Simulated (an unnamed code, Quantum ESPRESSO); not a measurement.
# KTaO3 (Pm-3m): functionals and potentials for phonons, part 2 of 4

Aim: how far do the phonons of KTaO3 (Pm-3m) hang on the functional and the potentials?

Quantum ESPRESSO 7.5; DFT LDA, scalar-relativistic, plane waves, PseudoDojo norm-conserving pseudopotentials.

So far. Step 2 (A probe with smearing): A gap of 2.1 eV opens on this mesh, so the crystal is taken as an insulator; the start stands at -7.6 GPa. Step 4 (Self-consistent run for the response): The cell stands at -0.029 GPa, close enough for phonons.

**5. Zone-centre response**

At q = 0 one unit cell holds all displacements; symmetry groups them into irreducible representations that are solved one by one. The response to a field gives ε∞ and the Born charges, which polar modes need.

Contents of ph.in:

```
phonons
&inputph
   prefix = 'x'
   outdir = './tmp'
   fildyn = 'g.dyn'
   tr2_ph = 1.0d-18
   epsil = .true.
/
0.000000000000 0.000000000000 0.000000000000
```

Command:

```sh
$ OMP_NUM_THREADS=1 mpirun -n 8 ph.x -nk 8 -in ph.in > ph.out
```

Log:

```text
[banners, grids, parts of the stress and lines that vanish by symmetry left out]
[banner, memory and clock lines left out]
Program PHONON v.7.5

     ./tmp/x.save/

     IMPORTANT: XC functional enforced from input :
     Exchange-correlation= PW
                           (   1   4   0   0   0   0   0)
     Any further DFT definition will be discarded
     Please, verify this is what you really want

     G-vector sticks info

     Reading collected, re-writing distributed wavefunctions in ./tmp/

     Number and degeneracy of irreps per q-point
       N         xq(1)         xq(2)         xq(3)   N irreps
       1   0.000000000   0.000000000   0.000000000       5
        3   3   3   3   3

     Calculation of q =    0.0000000   0.0000000   0.0000000

     phonons

     bravais-lattice index     =            0
     lattice parameter (alat)  =       7.4428  a.u.
     unit-cell volume          =     412.2983 (a.u.)^3
     number of atoms/cell      =            5
     number of atomic types    =            3
     kinetic-energy cut-off    =      84.0000  Ry
     charge density cut-off    =     336.0000  Ry
     convergence threshold     =      1.0E-18
     beta                      =       0.7000
     number of iterations used =            4
     Exchange-correlation= PW
                           (   1   4   0   0   0   0   0)

     celldm(1)=    7.44281  celldm(2)=    0.00000  celldm(3)=    0.00000
     celldm(4)=    0.00000  celldm(5)=    0.00000  celldm(6)=    0.00000

     crystal axes: (cart. coord. in units of alat)
               a(1) = (  1.0000  0.0000  0.0000 )
               a(2) = (  0.0000  1.0000  0.0000 )
               a(3) = (  0.0000  0.0000  1.0000 )

     reciprocal axes: (cart. coord. in units 2 pi/alat)
               b(1) = (  1.0000  0.0000  0.0000 )
               b(2) = (  0.0000  1.0000  0.0000 )
               b(3) = (  0.0000  0.0000  1.0000 )

     Atoms inside the unit cell:

     Cartesian axes

     site n.  atom      mass           positions (alat units)
        1  K      39.0983   tau(    1) = (    0.50000    0.50000    0.50000  )
        2  Ta    180.9479   tau(    2) = (    0.00000    0.00000    0.00000  )
        3  O      15.9990   tau(    3) = (    0.50000    0.00000    0.00000  )
        4  O      15.9990   tau(    4) = (    0.00000    0.50000    0.00000  )
        5  O      15.9990   tau(    5) = (    0.00000    0.00000    0.50000  )

     Computing dynamical matrix for
                    q = (   0.0000000   0.0000000   0.0000000 )

     49 Sym.Ops. (with q -> -q+G )

     G cutoff =  471.4698  (  42931 G-vectors)     FFT grid: ( 45, 45, 45)
     number of k points=    20
                       cart. coord. in units 2pi/alat
        k(    1) = (   0.0000000   0.0000000   0.0000000), wk =   0.0092593
        k(    2) = (   0.0000000   0.0000000   0.1666667), wk =   0.0555556
        k(    3) = (   0.0000000   0.0000000   0.3333333), wk =   0.0555556
        [... further k-points left out ...]

     PseudoPot. # 1 for K  read from file:
     ./pseudo/K.upf
     Pseudo is Norm-conserving + core correction, Zval =  9.0

     PseudoPot. # 2 for Ta read from file:
     ./pseudo/Ta.upf
     Pseudo is Norm-conserving + core correction, Zval = 13.0

     PseudoPot. # 3 for O  read from file:
     ./pseudo/O.upf
     Pseudo is Norm-conserving + core correction, Zval =  6.0

     Mode symmetry, O_h (m-3m)  point group:

     Electric field:
     Dielectric constant
     Born effective charges as d Force / d E

     Atomic displacements:
     There are    5 irreducible representations

     Representation     1      3 modes -  To be done

     Representation     2      3 modes -  To be done

     Representation     3      3 modes -  To be done

     Representation     4      3 modes -  To be done

     Representation     5      3 modes -  To be done

     Alpha used in Ewald sum =   2.8000

     Electric Fields Calculation

      iter #   1   av.it.:   7.9
      thresh= 1.000E-02 alpha_mix =  0.700 |ddv_scf|^2 =  2.330E-08

      [... iterations left out ...]
      iter #   9   av.it.:  15.1
      thresh= 2.922E-10 alpha_mix =  0.700 |ddv_scf|^2 =  2.012E-19

     End of electric fields calculation

          Dielectric constant in cartesian axis

          (       5.438387937       0.000000000       0.000000000 )
          (       0.000000000       5.438387937       0.000000000 )
          (       0.000000000       0.000000000       5.438387937 )

          Effective charges (d Force / dE) in cartesian axis without acoustic sum rule applied (asr)

           atom    1  K     Mean Z*:        1.15459
      Ex  (        1.15459        0.00000        0.00000 )
      Ey  (        0.00000        1.15459        0.00000 )
      Ez  (        0.00000        0.00000        1.15459 )
           atom    2  Ta    Mean Z*:        8.72003
      Ex  (        8.72003        0.00000        0.00000 )
      Ey  (        0.00000        8.72003        0.00000 )
      Ez  (        0.00000        0.00000        8.72003 )
           atom    3  O     Mean Z*:       -3.30103
      Ex  (       -6.49529        0.00000        0.00000 )
      Ey  (        0.00000       -1.70390        0.00000 )
      Ez  (        0.00000        0.00000       -1.70390 )
           atom    4  O     Mean Z*:       -3.30103
      Ex  (       -1.70390        0.00000        0.00000 )
      Ey  (        0.00000       -6.49529        0.00000 )
      Ez  (        0.00000        0.00000       -1.70390 )
           atom    5  O     Mean Z*:       -3.30103
      Ex  (       -1.70390        0.00000        0.00000 )
      Ey  (        0.00000       -1.70390        0.00000 )
      Ez  (        0.00000        0.00000       -6.49529 )

          Effective charges Sum: Mean:       -0.02847
             -0.02847        0.00000        0.00000
              0.00000       -0.02847        0.00000
              0.00000        0.00000       -0.02847

          Effective charges (d Force / dE) in cartesian axis with asr applied:
           atom    1  K     Mean Z*:        1.16028
      E*x (        1.16028        0.00000        0.00000 )
      E*y (        0.00000        1.16028        0.00000 )
      E*z (        0.00000        0.00000        1.16028 )
           atom    2  Ta    Mean Z*:        8.72572
      E*x (        8.72572        0.00000        0.00000 )
      E*y (        0.00000        8.72572        0.00000 )
      E*z (        0.00000        0.00000        8.72572 )
           atom    3  O     Mean Z*:       -3.29534
      E*x (       -6.48960        0.00000        0.00000 )
      E*y (        0.00000       -1.69820        0.00000 )
      E*z (        0.00000        0.00000       -1.69820 )
           atom    4  O     Mean Z*:       -3.29534
      E*x (       -1.69820        0.00000        0.00000 )
      E*y (        0.00000       -6.48960        0.00000 )
      E*z (        0.00000        0.00000       -1.69820 )
           atom    5  O     Mean Z*:       -3.29534
      E*x (       -1.69820        0.00000        0.00000 )
      E*y (        0.00000       -1.69820        0.00000 )
      E*z (        0.00000        0.00000       -6.48960 )

     Representation #   1 modes #   1   2   3

     Self-consistent Calculation

      iter #   1   av.it.:   8.1
      thresh= 1.000E-02 alpha_mix =  0.700 |ddv_scf|^2 =  5.802E-07

      [... iterations left out ...]
      iter #   9   av.it.:  15.6
      thresh= 1.412E-10 alpha_mix =  0.700 |ddv_scf|^2 =  9.254E-20

     End of self-consistent calculation

     Convergence has been achieved

     Representation #   2 modes #   4   5   6

     Self-consistent Calculation

      iter #   1   av.it.:   8.7
      thresh= 1.000E-02 alpha_mix =  0.700 |ddv_scf|^2 =  1.369E-06

      [... iterations left out ...]
      iter #   9   av.it.:  15.2
      thresh= 2.477E-10 alpha_mix =  0.700 |ddv_scf|^2 =  1.971E-19

     End of self-consistent calculation

     Convergence has been achieved

     Representation #   3 modes #   7   8   9

     Self-consistent Calculation

      iter #   1   av.it.:   7.1
      thresh= 1.000E-02 alpha_mix =  0.700 |ddv_scf|^2 =  6.395E-07

      [... iterations left out ...]
      iter #   8   av.it.:  15.3
      thresh= 6.458E-10 alpha_mix =  0.700 |ddv_scf|^2 =  2.439E-19

     End of self-consistent calculation

     Convergence has been achieved

     Representation #   4 modes #  10  11  12

     Self-consistent Calculation

      iter #   1   av.it.:   8.0
      thresh= 1.000E-02 alpha_mix =  0.700 |ddv_scf|^2 =  7.374E-07

      [... iterations left out ...]
      iter #   9   av.it.:  15.3
      thresh= 1.807E-10 alpha_mix =  0.700 |ddv_scf|^2 =  1.557E-19

     End of self-consistent calculation

     Convergence has been achieved

     Representation #   5 modes #  13  14  15

     Self-consistent Calculation

      iter #   1   av.it.:   8.1
      thresh= 1.000E-02 alpha_mix =  0.700 |ddv_scf|^2 =  2.331E-07

      [... iterations left out ...]
      iter #   7   av.it.:  16.2
      thresh= 2.437E-10 alpha_mix =  0.700 |ddv_scf|^2 =  3.908E-20

     End of self-consistent calculation

     Convergence has been achieved

     Number of q in the star =    1
     List of q in the star:
          1   0.000000000   0.000000000   0.000000000

          Dielectric constant in cartesian axis

          (       5.438387937       0.000000000       0.000000000 )
          (       0.000000000       5.438387937       0.000000000 )
          (       0.000000000       0.000000000       5.438387937 )

          Effective charges (d Force / dE) in cartesian axis without acoustic sum rule applied (asr)

           atom    1  K     Mean Z*:        1.15459
      Ex  (        1.15459        0.00000        0.00000 )
      Ey  (        0.00000        1.15459        0.00000 )
      Ez  (        0.00000        0.00000        1.15459 )
           atom    2  Ta    Mean Z*:        8.72003
      Ex  (        8.72003        0.00000        0.00000 )
      Ey  (        0.00000        8.72003        0.00000 )
      Ez  (        0.00000        0.00000        8.72003 )
           atom    3  O     Mean Z*:       -3.30103
      Ex  (       -6.49529        0.00000        0.00000 )
      Ey  (        0.00000       -1.70390        0.00000 )
      Ez  (        0.00000        0.00000       -1.70390 )
           atom    4  O     Mean Z*:       -3.30103
      Ex  (       -1.70390        0.00000        0.00000 )
      Ey  (        0.00000       -6.49529        0.00000 )
      Ez  (        0.00000        0.00000       -1.70390 )
           atom    5  O     Mean Z*:       -3.30103
      Ex  (       -1.70390        0.00000        0.00000 )
      Ey  (        0.00000       -1.70390        0.00000 )
      Ez  (        0.00000        0.00000       -6.49529 )

          Effective charges Sum: Mean:       -0.02847
             -0.02847        0.00000        0.00000
              0.00000       -0.02847        0.00000
              0.00000        0.00000       -0.02847

          Effective charges (d Force / dE) in cartesian axis with asr applied:
           atom    1  K     Mean Z*:        1.16028
      E*x (        1.16028        0.00000        0.00000 )
      E*y (        0.00000        1.16028        0.00000 )
      E*z (        0.00000        0.00000        1.16028 )
           atom    2  Ta    Mean Z*:        8.72572
      E*x (        8.72572        0.00000        0.00000 )
      E*y (        0.00000        8.72572        0.00000 )
      E*z (        0.00000        0.00000        8.72572 )
           atom    3  O     Mean Z*:       -3.29534
      E*x (       -6.48960        0.00000        0.00000 )
      E*y (        0.00000       -1.69820        0.00000 )
      E*z (        0.00000        0.00000       -1.69820 )
           atom    4  O     Mean Z*:       -3.29534
      E*x (       -1.69820        0.00000        0.00000 )
      E*y (        0.00000       -6.48960        0.00000 )
      E*z (        0.00000        0.00000       -1.69820 )
           atom    5  O     Mean Z*:       -3.29534
      E*x (       -1.69820        0.00000        0.00000 )
      E*y (        0.00000       -1.69820        0.00000 )
      E*z (        0.00000        0.00000       -6.48960 )

     Diagonalizing the dynamical matrix

     q = (    0.000000000   0.000000000   0.000000000 )

 **************************************************************************
     freq (    1) =      -0.031109 [THz] =      -1.037673 [cm-1]
     freq (    2) =      -0.031109 [THz] =      -1.037673 [cm-1]
     freq (    3) =      -0.031109 [THz] =      -1.037673 [cm-1]
     freq (    4) =       2.743131 [THz] =      91.500997 [cm-1]
     freq (    5) =       2.743131 [THz] =      91.500997 [cm-1]
     freq (    6) =       2.743131 [THz] =      91.500997 [cm-1]
     freq (    7) =       5.527541 [THz] =     184.378922 [cm-1]
     freq (    8) =       5.527541 [THz] =     184.378922 [cm-1]
     freq (    9) =       5.527541 [THz] =     184.378922 [cm-1]
     freq (   10) =       7.460712 [THz] =     248.862579 [cm-1]
     freq (   11) =       7.460712 [THz] =     248.862579 [cm-1]
     freq (   12) =       7.460712 [THz] =     248.862579 [cm-1]
     freq (   13) =      16.652964 [THz] =     555.483091 [cm-1]
     freq (   14) =      16.652964 [THz] =     555.483091 [cm-1]
     freq (   15) =      16.652964 [THz] =     555.483091 [cm-1]
 **************************************************************************

     Mode symmetry, O_h (m-3m)  point group:

     freq (   1-   3) =         -1.0  [cm-1]   --> T_1u G_15  G_4- I
     freq (   4-   6) =         91.5  [cm-1]   --> T_1u G_15  G_4- I
     freq (   7-   9) =        184.4  [cm-1]   --> T_1u G_15  G_4- I
     freq (  10-  12) =        248.9  [cm-1]   --> T_2u G_25  G_5-
     freq (  13-  15) =        555.5  [cm-1]   --> T_1u G_15  G_4- I
```

Numbers from this step:

```yaml
miss_of_the_charge_sum_rule: 0.02847 e
largest_acoustic_frequency_at_the_zone_centre_before_the_sum_rule: -1.04 cm⁻¹
highest_optical_zone_centre_mode_no_lo_to_term: 555.5 cm⁻¹
lowest_optical_zone_centre_mode: 91.5 cm⁻¹
mean_high_frequency_dielectric_constant: 5.438
largest_born_charge_in_size_third_of_the_trace: 8.72 e
```

Born charge (rows field, columns displacement), before the sum rule (e), principal values of the symmetric part by kind of site:

| atom | atoms with these values | low | middle | high | mean |
| --- | --- | --- | --- | --- | --- |
| K1 | 1 | 1.15 | 1.15 | 1.15 | 1.15 |
| Ta2 | 1 | 8.72 | 8.72 | 8.72 | 8.72 |
| O3 | 3 | -6.50 | -1.70 | -1.70 | -3.30 |

In full for O3:

```
-6.50  0.00  0.00
 0.00 -1.70  0.00
 0.00  0.00 -1.70
```

High-frequency dielectric tensor:

```
5.44 0.00 0.00
0.00 5.44 0.00
0.00 0.00 5.44
```

The acoustic modes at Γ come out as far as 1.0 cm⁻¹ from zero, where they should vanish, a small numerical error; the Born charges miss their sum rule by 0.028 e, which is fair.

**6. Modes with the sum rule**

A rigid shift of the crystal must cost nothing, but grids and finite bases break this; the acoustic sum rule is imposed before the matrix is diagonalised again. With Born charges the intensities follow, and the static dielectric tensor.

Contents of dynmat.in:

```
&input
   fildyn = 'g.dyn'
   asr = 'simple'
   fileig = 'dynmat.eig'
   lperm = .true.
/
```

Command:

```sh
$ dynmat.x -in dynmat.in > dynmat.out
```

Log:

```text
[banner, memory and clock lines left out]
Program DYNMAT v.7.5

     Reading Dynamical Matrix from file g.dyn
     ...Force constants read
     ...epsilon and Z* read
     A direction for q was not specified:TO-LO splitting will be absent

     Polarizability (A^3 units)
     multiply by 0.403313 for Clausius-Mossotti correction
        21.578953    0.000000    0.000000
         0.000000   21.578953    0.000000
         0.000000    0.000000   21.578953

     IR activities are in (D/A)^2/amu units

# mode   [cm-1]    [THz]      IR
    1     -0.00   -0.0000    0.0000
    2     -0.00   -0.0000    0.0000
    3      0.00    0.0000    0.0000
    4     91.54    2.7443   45.7516
    5     91.54    2.7443   45.7516
    6     91.54    2.7443   45.7516
    7    184.39    5.5279    5.4716
    8    184.39    5.5279    5.4716
    9    184.39    5.5279    5.4716
   10    248.93    7.4627    0.0000
   11    248.93    7.4627    0.0000
   12    248.93    7.4627    0.0000
   13    555.45   16.6520   28.3274
   14    555.45   16.6520   28.3274
   15    555.45   16.6520   28.3274

Electronic dielectric permittivity tensor (relative, adimensional)
         5.438388    0.000000    0.000000
         0.000000    5.438388    0.000000
         0.000000    0.000000    5.438388

 ... with zone-center polar mode contributions
       204.864833   -0.000000    0.000000
        -0.000000  204.864833   -0.000000
         0.000000   -0.000000  204.864833

[end of the log left out, with the tail of the file of modes that dynmat.x writes under the same name]
```

This step gave:

- lowest optical zone-centre mode: 91.54 cm⁻¹
- mean static dielectric constant: 204.9

Unit eigenvectors of the mass-weighted matrix after the sum rule; no LO-TO term. Modes at Γ, with each element's share of the kinetic energy:

| mode | frequency (cm⁻¹) | symmetry | K % | Ta % | O % |
| --- | --- | --- | --- | --- | --- |
| 1 | 0.0 | acoustic | 15 | 68 | 18 |
| 2 | 0.0 | acoustic | 15 | 68 | 18 |
| 3 | 0.0 | acoustic | 15 | 68 | 18 |
| 4 | 91.5 | T1u | 4 | 27 | 70 |
| 5 | 91.5 | T1u | 4 | 27 | 70 |
| 6 | 91.5 | T1u | 4 | 27 | 70 |
| 7 | 184.4 | T1u | 82 | 6 | 13 |
| 8 | 184.4 | T1u | 82 | 6 | 13 |
| 9 | 184.4 | T1u | 82 | 6 | 13 |
| 10 | 248.9 | T2u | 0 | 0 | 100 |
| 11 | 248.9 | T2u | 0 | 0 | 100 |
| 12 | 248.9 | T2u | 0 | 0 | 100 |
| 13 | 555.4 | T1u | 0 | 0 | 100 |
| 14 | 555.4 | T1u | 0 | 0 | 100 |
| 15 | 555.4 | T1u | 0 | 0 | 100 |

Displacements in mode 6 (91.5 cm⁻¹), the largest set to 1:
```
K1   0.00 -0.02 -0.24
Ta2 -0.01  0.03  0.30
O3   0.01 -0.09 -1.00
O4   0.02 -0.08 -1.00
O5   0.02 -0.09 -0.81
```

Displacements in mode 15 (555.4 cm⁻¹), the largest set to 1:
```
K1   0.00 -0.01  0.00
Ta2  0.00 -0.01  0.00
O3   0.05 -0.42  0.00
O4  -0.02  1.00  0.00
O5  -0.02 -0.42  0.00
```

Degenerate modes summed, no LO-TO term. Lines of the infrared spectrum (strongest = 100):

| position (cm⁻¹) | lines merged | label | IR intensity, relative |
| --- | --- | --- | --- |
| 92 | 3 | T1u | 100 |
| 184 | 3 | T1u | 12 |
| 249 | 3 | T2u | 0.0 |
| 555 | 3 | T1u | 62 |

Static dielectric tensor (ions relaxed, fixed cell):

```
204.9   0.0   0.0
  0.0 204.9   0.0
  0.0   0.0 204.9
```

The rule moves no optical mode by more than 0.1 cm⁻¹.

**7. Modes along a direction of q (1 0 0)**

A longitudinal polar mode sets up a macroscopic field that stiffens it; the term hangs on the direction from which q goes to zero.

Contents of dynmat.in:

```
&input
   fildyn = 'g.dyn'
   asr = 'simple'
   fileig = 'dynmat.eig'
   q(1) = 1.0
   q(2) = 0.0
   q(3) = 0.0
/
```

Command:

```sh
$ dynmat.x -in dynmat.in > dynmat.out
```

Log:

```text
[banner, memory and clock lines left out]
Program DYNMAT v.7.5

     Reading Dynamical Matrix from file g.dyn
     ...Force constants read
     ...epsilon and Z* read

     Polarizability (A^3 units)
     multiply by 0.403313 for Clausius-Mossotti correction
        21.578953    0.000000    0.000000
         0.000000   21.578953    0.000000
         0.000000    0.000000   21.578953

     IR activities are in (D/A)^2/amu units

# mode   [cm-1]    [THz]      IR
    1      0.00    0.0000    0.0000
    2      0.00    0.0000    0.0000
    3      0.00    0.0000    0.0000
    4     91.54    2.7443   45.7516
    5     91.54    2.7443   45.7516
    6    175.82    5.2710    0.0365
    7    184.39    5.5279    5.4716
    8    184.39    5.5279    5.4716
    9    248.93    7.4627    0.0000
   10    248.93    7.4627    0.0000
   11    248.93    7.4627    0.0000
   12    399.54   11.9779    6.6964
   13    555.45   16.6520   28.3274
   14    555.45   16.6520   28.3274
   15    819.14   24.5573   72.8178

[end of the log left out, with the tail of the file of modes that dynmat.x writes under the same name]
```

Read from the output:

| Item | Value |
| --- | --- |
| highest mode moved by the LO-TO term | 819.1 cm⁻¹ |

Zone-centre frequencies as printed; negative means imaginary. Modes:

| mode | frequency (cm⁻¹) |
| --- | --- |
| 1 | 0 |
| 2 | 0 |
| 3 | 0 |
| 4 | 91.54 |
| 5 | 91.54 |
| 6 | 175.8 |
| 7 | 184.4 |
| 8 | 184.4 |
| 9 | 248.9 |
| 10 | 248.9 |
| 11 | 248.9 |
| 12 | 399.5 |
| 13 | 555.5 |
| 14 | 555.5 |
| 15 | 819.1 |

The field moves 3 modes; the highest of them now lies at 819 cm⁻¹, where the highest that moved away lay at 556.

(Part 2 of 4 ends here.)

[Host names and launcher messages were left out of these logs when they were recorded.]

[Logs are printed without paths, hosts, clocks, repeated set-up lines and the standing remarks that a program may print on its own settings, such as how far it seeks lower states.]

[Hosts, paths, dates, database ids (printed as entryN), source tags and the programs' standing remarks are cut or masked in the printed files.]
